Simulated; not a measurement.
# Calculated records

```xyz
6
Lattice="5.279 0.000 0.000 0.000 5.279 0.000 0.000 0.000 5.279" Properties=species:S:1:pos:R:3 pbc="T T T" subject="The energy per atom of Au2S (Pn-3m)" method="plane-wave PAW DFT, r2SCAN; relaxation of a reference phase for chemical potentials; PAW set soft_1" program="unnamed code" settings="cutoff 500 eV, 5×5×5 k-mesh, smearing width 0.01 eV, PAW set soft 1" cost="1 run, 4.1 s in all on 4 threads of Intel Xeon Platinum 8559C (Emerald Rapids), shared host (the runs of this entry)" formation_energy_from_s_pnnm_and_au_fcc="-0.115 eV/atom" volume_per_atom_start_and_end="24.45 and 24.51 Å³" cell_vectors_at_the_end_lengths="5.279, 5.279, 5.279 Å"
S     0.000    0.000    0.000
S     2.639    2.639    2.639
Au    1.320    1.320    3.959
Au    3.959    1.320    1.320
Au    1.320    3.959    1.320
Au    3.959    3.959    3.959
```

[Logs are printed without paths, hosts, clocks, repeated set-up lines and the standing remarks that a program may print on its own settings, such as how far it seeks lower states.]

[Hosts, paths, dates, database ids (printed as entryN), source tags and the programs' standing remarks are cut or masked in the printed files.]
